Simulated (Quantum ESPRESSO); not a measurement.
# Tuning a hybrid functional on GaP, part 3 of 3

How does the gap of GaP depend on the share of exact exchange in a hybrid functional?

Quantum ESPRESSO 7.5; DFT PBE, scalar-relativistic, plane waves, PseudoDojo norm-conserving pseudopotentials, table sr-pbe-0.4.1-standard (the session's first sound run).

So far. Step 7 (Hybrid run, α = 0.2): At α = 0.2 the gap is 2.218 eV, +146 meV from α = 0.15.

### Step 8. Hybrid run, α = 0.25

Level of this step: DFT HSE-type hybrid, scalar-relativistic, plane waves, PseudoDojo norm-conserving pseudopotentials, table sr-pbe-0.4.1-standard (Quantum ESPRESSO).

Against step 7, at the same geometry, the exact exchange changes.

The input, scf.in:

```
&control
   calculation = 'scf'
   prefix = 'x'
   outdir = './tmp'
   pseudo_dir = './pseudo'
   tprnfor = .false.
   tstress = .false.
/
&system
   ibrav = 0
   nat = 2
   ntyp = 2
   ecutwfc = 80.0
   input_dft = 'hse'
   occupations = 'fixed'
   nbnd = 11
   nqx1 = 3
   nqx2 = 3
   nqx3 = 3
   ecutfock = 120
   exx_fraction = 0.25
/
&electrons
   conv_thr = 1.0d-08
   mixing_beta = 0.7
   electron_maxstep = 100
/
ATOMIC_SPECIES
 Ga     69.7230  Ga.upf
 P      30.9738  P.upf
CELL_PARAMETERS angstrom
     0.000000000    2.725250000    2.725250000
     2.725250000    0.000000000    2.725250000
     2.725250000    2.725250000    0.000000000
ATOMIC_POSITIONS crystal
 Ga     0.000000000   0.000000000   0.000000000
 P      0.750000000   0.750000000   0.750000000
K_POINTS automatic
 6 6 6 0 0 0
```

Started as:

```console
$ OMP_NUM_THREADS=1 mpirun -n 4 pw.x -nk 4 -in scf.in > scf.out
```

The log of the run:

```text
[banner, memory and clock lines left out]
Program PWSCF v.7.5

     IMPORTANT: XC functional enforced from input :
     Exchange-correlation= HSE
                           (   1   4  12   4   0   0   0)
     EXX-fraction              =        0.25
     Any further DFT definition will be discarded
     Please, verify this is what you really want

     EXX fraction changed:   0.25
     Message from routine setup :
     BEWARE: nonlinear core correction is not consistent with hybrid XC
[...]
estimated scf accuracy    <          2.2E-09 Ry

     convergence has been achieved in   2 iterations

     Using ACE for calculation of exact exchange
     ACE projected onto    11 (nbndproj) and applied to    11 (nbnd) bands

!!   total energy              =    -160.48054409 Ry
     Harris-Foulkes estimate   =    -160.48054409 Ry
     est. exchange err (dexx)  =          6.3E-09 Ry
     - averaged Fock potential =       7.23892950 Ry
     + Fock energy (ACE)       =      -3.61946807 Ry

     EXX self-consistency reached

     XML data file, charge density, pseudopotentials, collected wavefunctions
```

Elapsed: 43 s, on 4 MPI ranks of Arm Neoverse V1, shared host; peak memory 0.56 GiB.

At α = 0.25 the gap is 2.367 eV, +149 meV from α = 0.2.

### Step 9. Hybrid run, α = 0.3

Against step 8, at the same geometry, the exact exchange changes.

scf.in: that of step 8 with these lines changed.

```diff
@@ -20,3 +20,3 @@
    ecutfock = 120
-   exx_fraction = 0.25
+   exx_fraction = 0.3
 /
```

The log of the run:

```text
[banner, memory and clock lines left out]
Program PWSCF v.7.5

     IMPORTANT: XC functional enforced from input :
     Exchange-correlation= HSE
                           (   1   4  12   4   0   0   0)
     EXX-fraction              =        0.25
     Any further DFT definition will be discarded
     Please, verify this is what you really want

     EXX fraction changed:   0.30
     Message from routine setup :
     BEWARE: nonlinear core correction is not consistent with hybrid XC
[...]
estimated scf accuracy    <          3.7E-09 Ry

     convergence has been achieved in   1 iterations

     Using ACE for calculation of exact exchange
     ACE projected onto    11 (nbndproj) and applied to    11 (nbnd) bands

!!   total energy              =    -159.20963791 Ry
     Harris-Foulkes estimate   =    -159.20963791 Ry
     est. exchange err (dexx)  =          6.0E-09 Ry
     - averaged Fock potential =       8.67468598 Ry
     + Fock energy (ACE)       =      -4.33734636 Ry

     EXX self-consistency reached

     XML data file, charge density, pseudopotentials, collected wavefunctions
```

It took 48 s on 4 MPI ranks; peak memory 0.56 GiB; 3.2 min of CPU time.

At α = 0.3 the gap is 2.518 eV, +151 meV from α = 0.25.

### Step 10. Hybrid run, α = 0.35

The geometry of step 9 again, with the exact exchange changed.

scf.in: that of step 9 with these lines changed.

```diff
@@ -20,3 +20,3 @@
    ecutfock = 120
-   exx_fraction = 0.3
+   exx_fraction = 0.35
 /
```

The log of the run:

```text
[banner, memory and clock lines left out]
Program PWSCF v.7.5

     IMPORTANT: XC functional enforced from input :
     Exchange-correlation= HSE
                           (   1   4  12   4   0   0   0)
     EXX-fraction              =        0.25
     Any further DFT definition will be discarded
     Please, verify this is what you really want

     EXX fraction changed:   0.35
     Message from routine setup :
     BEWARE: nonlinear core correction is not consistent with hybrid XC
[...]
estimated scf accuracy    <          3.9E-09 Ry

     convergence has been achieved in   1 iterations

     Using ACE for calculation of exact exchange
     ACE projected onto    11 (nbndproj) and applied to    11 (nbnd) bands

!!   total energy              =    -157.94016278 Ry
     Harris-Foulkes estimate   =    -157.94016279 Ry
     est. exchange err (dexx)  =          3.6E-09 Ry
     - averaged Fock potential =      10.10639154 Ry
     + Fock energy (ACE)       =      -5.05319925 Ry

     EXX self-consistency reached

     XML data file, charge density, pseudopotentials, collected wavefunctions
```

The job ended after 55 s (4 MPI ranks; peak memory 0.56 GiB; 3.7 min of CPU time).

At α = 0.35 the gap is 2.673 eV, +155 meV from α = 0.3.

### Step 11. Hybrid run, α = 0.4

The geometry of step 10 again, with the exact exchange changed.

scf.in: that of step 10 with these lines changed.

```diff
@@ -20,3 +20,3 @@
    ecutfock = 120
-   exx_fraction = 0.35
+   exx_fraction = 0.4
 /
```

The log of the run:

```text
[banner, memory and clock lines left out]
Program PWSCF v.7.5

     IMPORTANT: XC functional enforced from input :
     Exchange-correlation= HSE
                           (   1   4  12   4   0   0   0)
     EXX-fraction              =        0.25
     Any further DFT definition will be discarded
     Please, verify this is what you really want

     EXX fraction changed:   0.40
     Message from routine setup :
     BEWARE: nonlinear core correction is not consistent with hybrid XC
[...]
estimated scf accuracy    <          4.8E-09 Ry

     convergence has been achieved in   1 iterations

     Using ACE for calculation of exact exchange
     ACE projected onto    11 (nbndproj) and applied to    11 (nbnd) bands

!!   total energy              =    -156.67212671 Ry
     Harris-Foulkes estimate   =    -156.67212671 Ry
     est. exchange err (dexx)  =          9.8E-09 Ry
     - averaged Fock potential =      11.53403138 Ry
     + Fock energy (ACE)       =      -5.76702088 Ry

     EXX self-consistency reached

     XML data file, charge density, pseudopotentials, collected wavefunctions
```

Wall time 56 s (4 MPI ranks); peak memory 0.56 GiB.

At α = 0.4 the gap is 2.830 eV, +157 meV from α = 0.35.

### Step 12. Hybrid run, α = 0.45

The geometry of step 11 again, with the exact exchange changed.

scf.in: that of step 11 with these lines changed.

```diff
@@ -20,3 +20,3 @@
    ecutfock = 120
-   exx_fraction = 0.4
+   exx_fraction = 0.45
 /
```

The log of the run:

```text
[banner, memory and clock lines left out]
Program PWSCF v.7.5

     IMPORTANT: XC functional enforced from input :
     Exchange-correlation= HSE
                           (   1   4  12   4   0   0   0)
     EXX-fraction              =        0.25
     Any further DFT definition will be discarded
     Please, verify this is what you really want

     EXX fraction changed:   0.45
     Message from routine setup :
     BEWARE: nonlinear core correction is not consistent with hybrid XC
[...]
estimated scf accuracy    <          3.9E-09 Ry

     convergence has been achieved in   1 iterations

     Using ACE for calculation of exact exchange
     ACE projected onto    11 (nbndproj) and applied to    11 (nbnd) bands

!!   total energy              =    -155.40553820 Ry
     Harris-Foulkes estimate   =    -155.40553820 Ry
     est. exchange err (dexx)  =          6.0E-09 Ry
     - averaged Fock potential =      12.95761227 Ry
     + Fock energy (ACE)       =      -6.47881097 Ry

     EXX self-consistency reached

     XML data file, charge density, pseudopotentials, collected wavefunctions
```

The job ended after 61 s (4 MPI ranks; peak memory 0.56 GiB; 4.1 min of CPU time).

At α = 0.45 the gap is 2.990 eV, +160 meV from α = 0.4.

### Step 13. Outcome

| Item | Value |
| --- | --- |
| α = 0.01 | gap 1.680 eV |
| α = 0.05 | gap 1.790 eV |
| α = 0.1 | gap 1.930 eV |
| α = 0.15 | gap 2.072 eV |
| α = 0.2 | gap 2.218 eV |
| α = 0.25 | gap 2.367 eV |
| α = 0.3 | gap 2.518 eV |
| α = 0.35 | gap 2.673 eV |
| α = 0.4 | gap 2.830 eV |
| α = 0.45 | gap 2.990 eV |

**Reading.** The gap grows almost linearly with the share α of exact exchange: E_g = 1.63 eV + 2.98 eV · α, with a largest miss of 17 meV. The exchange is screened beyond 1/ω with ω = 0.106 per bohr, so only its short-range part is mixed in. The gap is read on the 6×6×6 mesh, with exchange summed on 3×3×3 points; an extremum off the mesh would lower it, and a coarse exchange sum shifts gap and slope. Total energies of these runs are not comparable with the semilocal one. The pseudopotentials and their core corrections were made with PBE. Spin–orbit coupling is left out.

[Launcher and loader lines and one remark on files are left out of these logs.]

[Logs are printed without paths, hosts, clocks, repeated set-up lines and the standing remarks that a program may print on its own settings, such as how far it seeks lower states.]

[Hosts, paths, dates, database ids (printed as entryN), source tags and the programs' standing remarks are cut or masked in the printed files.]
